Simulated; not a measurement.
# MgSc2S4 (Fd-3m): V_S, q = −1, part 2 of 2

Wanted: the geometry of V_S at charge −1 in MgSc2S4 (Fd-3m), and the states that it brings. We take a cell of 56 host atoms with 1 S taken out.

Plane-wave PAW DFT, PBEsol; relaxation and single points of a defect supercell at fixed charge in a uniform background.

So far: Set-up; Relaxing the atoms, PBEsol.

### Step 3. Single point on the relaxed structure

Level of this step: plane-wave PAW DFT, PBEsol; single point of a charged defect supercell on the structure relaxed with PBEsol.

Defect states can disperse in a cell of this size, so the energy is taken again at a 2×2×2 shifted mesh, on the relaxed structure. This run also reports how far each state near the gap is spread, and the spin density at the nuclei.

The sampling is now a 2×2×2 shifted mesh.

The input, qm1_M1.point/input.yaml:

```yaml
crystal:
  checkpoint: "../qm1_M1.relax.run"
  host: checkpoint
total_charge: -1
basis:
  ecutwfc: 420
  xc_grid: 2
hamiltonian:
  xc: pbesol
kpoints:
  mp_grid: { grid: [2, 2, 2], shift: [0.5, 0.5, 0.5] }
magnetization:
  spin_polarized: true
  initial_magnetization: 1
  spin_locking: { lock_magnetization: hard }
scf:
  occupations: { method: fermi_dirac, width: 0.01 }
  max_iter: 60
output:
  forces: true
  eigenvalues: true
  charged_corrections:
    epsilon: 6.61
    static_epsilon: 15.67
    defect_position: [0.383083, 0.616917, 0.616917]
  eigenstates: { localisation: true }
  populations: true
  efg: {}
checkpoint:
  read: "../qm1_M1.relax.run"
  write: "../qm1_M1.point.run"
  compress: false
  write_wavefunctions: false
  write_every: 100000
```

Started as:

```bash
> dft run input.yaml --threads 4 --pin off --max-ram 7536MiB --backend cpu --events-out ev --progress --plain --runs-dir out
```

Numbers of over 12 decimals in the logs are rounded to 6 here.

What it wrote:

```text
[...]
crystal.checkpoint: the structure is that of <dir>, a `relax` run, at its step 6: its result, under pbesol at a charge of -1 e; 55 atoms read, 0 with a starting moment; crystal.structure_sha256 for this input is
[...]
Crystal: 55 atoms, lattice volume = 1184.527 Å³
Basis set: ecut = 420 eV, 23031 PW (Γ), exchange–correlation on 144×144×144 points (8 copies of the dense FFT grid, shifted against one another)
Bands: 277, of which v1, the nominal top of the filled ones, is band 222 counted from 1 (221 counted from 0)
Symmetry: 1 space group operations
[...]
k-points: 4 of 8 (time reversal used)
[...]
Stability of the state it starts from, as read at its close in the collinear treatment: not read negative (Ritz values of 1 − χ₀K, real part plus size of imaginary part, from 1.1 to 1.2, by its mixing steps under no symmetry); [...]
Starting moments: Σ|m| = 1 μB on 55 of 55 sites; this step starts from the density that it was given
[...]
iter 1 solved again at ethr=2.56e-6 eV; its pass at ethr=3.10e-3 eV (dr2=1.13e-2 eV) is discarded
[...]
SCF iter   8: F=-76600.517752 eV  HF=-76600.517752 eV  |F-HF|=3.49e-8  |Δ(HF+E_count)|=   3.70e-8  Δρ=7.80e-7 (↑7.80e-7 ↓6.31e-7)  dr2=5.17e-8  dr2_m=2.84e-10  M=1.000 μB ∫|m|=1.076 μB  ethr=2.26e-11  ⟨swp⟩=9.6  Hψ=6793  notcnv=0
SCF 1 converged in 8 iterations: F = -76600.517752 eV  dr2 = 5.17e-8
[...]
SCF converged after 8 iterations
[...]
Magnetization: 1.0000 μB (222.0000 up, 221.0000 down)
Absolute magnetization: 1.0765 μB (∫|ρ↑−ρ↓|, with the PAW one-centre terms)
[...]
Per-site moments (μB) at R_I (Å): [(0.00730305, 1.003567), (0.00719105, 1.002348), (0.00726024, 1.001761), [... 52 left out ...]
Free energy (F): -76600.517752 eV
[...]
Internal energy: -76600.517021 eV  (E = F + TS)
E sigma→0 (E₀):  -76600.517386 eV
Entropy (-TS):   -0.000731 eV (-0.013 meV/atom)
Fermi energy:    7.631243 (↑ 7.665228, ↓ 7.313192) eV
[...]
--- Forces (eV/Å), atoms counted from 1 ---
  atom   1  Mg     0.00053494    -0.00326530    -0.00238887
  atom   2  Mg     0.02223336     0.00162061     0.00418856
  [... 3 atoms left out ...]
  atom   6  Mg     0.00343584    -0.00804357    -0.01631330
  [... 5 atoms left out ...]
  atom  12  Sc    -0.02108023    -0.01335065    -0.02753301
  atom  13  Sc     0.04590761     0.02949328     0.02279350
  [... 4 atoms left out ...]
  atom  18  Sc     0.05427546     0.01595739     0.03562421
  [... 9 atoms left out ...]
  atom  28  S     -0.00724466    -0.03044399    -0.01167252
  atom  29  S     -0.00709559    -0.03017075    -0.03370172
  [... 9 atoms left out ...]
  atom  39  S      0.00846296     0.01969145    -0.00689853
  atom  40  S      0.00363347     0.00048972     0.00008037
  [... 8 atoms left out ...]
  atom  49  S     -0.03036300     0.00462759    -0.00092712
  [... 4 atoms left out ...]
  atom  54  S      0.01239382    -0.01178218     0.01751263
  [... 1 atom left out ...]
  max |Σ_I F_I| component: 3.34e-5 eV/Å
--- PAW observables at the nuclei: V_zz in 10²¹ V/m², potentials from the cell's mean, atoms counted from 1 ---
  [... 10 lines on atoms farther from the defect left out ...]
  atom   6  Mg V_zz =    -1.212943   η = 0.0116   by run symmetry: allowed
            electrostatic potential = -1100.246298 V   contact ρ = 7765.405927 e/Å³   contact ρ_s (e/Å³): all electrons +0.023629, valence +0.024080
  [... 10 lines on atoms farther from the defect left out ...]
  atom  12  Sc V_zz =    +2.990434   η = 0.0020   by run symmetry: allowed
[...]
atom  13  Sc V_zz =    +2.961652   η = 0.0469   by run symmetry: allowed
[...]
atom  18  Sc V_zz =    +2.961014   η = 0.0514   by run symmetry: allowed
[...]
atom  28  S  V_zz =    +1.651334   η = 0.8239   by run symmetry: allowed
[...]
atom  29  S  V_zz =    +1.650470   η = 0.8168   by run symmetry: allowed
[...]
atom  39  S  V_zz =    +2.115514   η = 0.1993   by run symmetry: allowed
[...]
atom  40  S  V_zz =    +2.080419   η = 0.2382   by run symmetry: allowed
[...]
atom  49  S  V_zz =    +1.673189   η = 0.7677   by run symmetry: allowed
[...]
atom  54  S  V_zz =    +2.119934   η = 0.2081   by run symmetry: allowed
[...]
--- Charged-cell corrections in eV (Makov–Payne, q = -1.000 e, ε = 6.610 of the electrons, 15.670 with the ions) ---
[...]
E_corr1          = +0.292086  (monopole, q²α_M/2εL)
  F Makov-Payne    = n/a  (the rows are of the electrons' constant alone; dft place-levels tells what screens the charge)
[...]
--- Band table (eV; the first three rows and the last of 8) ---
[...]
[... further k-points left out ...]
--- Löwdin populations: 55 sites ---
  site symbol       q [e]    m [muB]
     0     Mg      8.5736     0.0165
     1     Mg      8.5757     0.0160
  [... 3 atoms left out ...]
     5     Mg      8.9537    -0.0011
  [... 5 atoms left out ...]
    11     Sc     10.2872     0.0536
    12     Sc     10.2877     0.0536
  [... 4 atoms left out ...]
    17     Sc     10.2870     0.0544
  [... 9 atoms left out ...]
    27      S      6.7218    -0.0007
    28      S      6.7214    -0.0007
  [... 9 atoms left out ...]
    38      S      6.7165    -0.0001
    39      S      6.7173    -0.0002
  [... 8 atoms left out ...]
    48      S      6.7172    -0.0007
  [... 4 atoms left out ...]
    53      S      6.7162    -0.0002
  [... 1 atom left out ...]
  spilling = 0.005537 (of n_electrons = 443.000000)
```

The job ended after 2.8 min (4 threads of Arm Neoverse V2, shared host; peak memory 6.1 GiB).

Under PBEsol at a 2×2×2 shifted mesh the largest force component on this structure is 0.06 eV/Å.

States next to the filling edge at the first k-point, on the run's own zero (eigenstates.tsv). The participation number counts the atoms that a state is spread over, of 55; bands count from 0.

```tsv
spin	band	energy (eV)	occupation	participation	largest share on	share
down	215	5.236	1.00	33.5	S41	0.05
down	216	5.290	1.00	25.9	S30	0.09
down	217	5.330	1.00	30.5	S28	0.07
down	218	5.573	1.00	31.8	S41	0.06
down	219	5.584	1.00	32.6	S31	0.06
down	220	6.981	1.00	7.3	Mg6	0.30
down	221	7.678	0.00	37.1	Sc11	0.05
down	222	7.745	0.00	29.7	Sc16	0.05
down	223	7.753	0.00	29.1	Sc23	0.05
down	224	7.929	0.00	28.8	Sc16	0.06
down	225	7.956	0.00	29.5	Sc14	0.06
up	216	5.285	1.00	25.9	S30	0.09
up	217	5.326	1.00	30.5	S28	0.07
up	218	5.569	1.00	31.7	S41	0.07
up	219	5.580	1.00	32.6	S31	0.06
up	220	6.959	1.00	7.4	Mg6	0.29
up	221	7.616	0.99	37.1	Sc11	0.05
up	222	7.719	0.00	29.3	Sc16	0.06
up	223	7.729	0.00	29.0	Sc23	0.05
up	224	7.888	0.00	28.1	Sc16	0.07
up	225	7.915	0.00	30.6	Sc22	0.05
up	226	7.916	0.00	29.5	Sc19	0.06
```

Under PBEsol at the first k-point of a 2×2×2 shifted mesh, the highest filled state is spin up, spread over 37 of 55 atoms, and the lowest empty one, 0.06 eV above it, is spin down, spread over 37 of 55 atoms.

Valence electrons by atom (Löwdin), nearest atoms first, with the excess over far atoms of the same element, which can also hold differences between inequivalent host sites (the log counts sites from 0):

```tsv
atom	distance from the centre (Å)	electrons	excess
Mg6	1.81	8.954	0.378
Sc13	2.61	10.288	0.085
Sc18	2.61	10.287	0.084
Sc12	2.61	10.287	0.084
S39	3.42	6.716	0.001
S54	3.42	6.716	0.001
S40	3.43	6.717	0.002
S28	3.75	6.722	0.007
```

The atoms' spheres hold 0.53 of the 1 μB, none over 0.04 μB.

Isotropic hyperfine couplings from the contact spin densities (Fermi contact term with core polarisation, no dipolar part), the largest:

```tsv
atom	isotope	distance from the centre (Å)	contact spin density (e/Å³)	A (MHz)
Mg8	25Mg	5.64	0.357	-14.5
Mg7	25Mg	5.64	0.356	-14.4
Mg5	25Mg	5.64	0.354	-14.4
Mg4	25Mg	4.41	0.340	-13.8
Mg3	25Mg	4.41	0.340	-13.8
Mg1	25Mg	7.02	0.337	-13.7
Mg2	25Mg	4.40	0.336	-13.6
Sc23	45Sc	4.39	0.0311	5.0
Sc10	45Sc	5.92	0.0220	3.5
Sc9	45Sc	5.92	0.0215	3.5
```

From the caveats of place-levels on the PBEsol run of this state at a 2×2×2 shifted mesh, each cut to its opening words:

- charge −1 (1 μB): it parts from the run at its places by a charge that spreads by about 5.1 Å along one vector (1.8 Å or more is wide), by its potential at epsilon 6.61, taken [...]
- charge −1 (1 μB): a band-filling correction moves a carrier to the host's band edge, which changes its energy by -0.424 eV

### Step 4. Summary of results

```
charge                                                                 : −1
total moment                                                           : 1.00 μB, locked in the input
energy gained in the first finished relaxation of this state as set up : 0.80 eV, from the randomly displaced start
largest displacement from the ideal sites                              : 0.63 Å
atoms nearest to the centre                                            : Mg 1.81, Sc 2.61, Sc 2.61, Sc 2.61, S 3.42, S 3.42, S 3.43 Å
highest filled state at the first k-point                              : spin up, spread over 37 of 55 atoms
lowest empty state at the first k-point                                : 0.06 eV above it, spin down, spread over 37 of 55 atoms
```

What this shows: At charge −1 the cell relaxes by 0.80 eV from its start (a figure that depends in part on that start) in its first finished relaxation; after the last one (PBEsol) atoms stand up to 0.63 Å from the ideal sites; at the first k-point the highest filled state is spread over 37 of 55 atoms and the lowest empty one lies 0.06 eV above it. place-levels (PBEsol) holds charge −1 at 1 μB, and puts (0/−1) at 1.47 eV (with band filling) (no change of the lowest state) above the valence top, with a gap of 1.46 eV. The energy fell by 0.797 eV from the randomly displaced start; against the sites as typed, Mg6 ends farthest off, by 0.63 Å, once the mean shift is taken out. Against a neutral run at the same places, place-levels reads the difference in charge as wide (5.11 Å where it is widest against the cell, wide from 1.83 Å); the carrier so read can be that of either run. Under PBEsol at a 2×2×2 shifted mesh, the place-levels run that reads this state adds a band-filling term of -0.42 eV, which it does where it finds carriers beyond a band edge of the host. Under PBEsol the spin or a carrier reads as spread out; as far as it is, those hyperfine couplings shrink as the cell grows and aren't those of a centre alone. Limits: PBEsol makes the gap too small and tends to spread out bound carriers.

[Logs are printed without paths, hosts, clocks, repeated set-up lines and the standing remarks that a program may print on its own settings, such as how far it seeks lower states.]

[Hosts, paths, dates, database ids (printed as entryN), source tags and the programs' standing remarks are cut or masked in the printed files.]

[A defect's name tells the site on which it was built; relaxed atoms can leave that site.]

[For some hosts the program warned that the k-mesh of the response run may be too coarse for force constants and the static dielectric constant; such warnings are not shown here.]
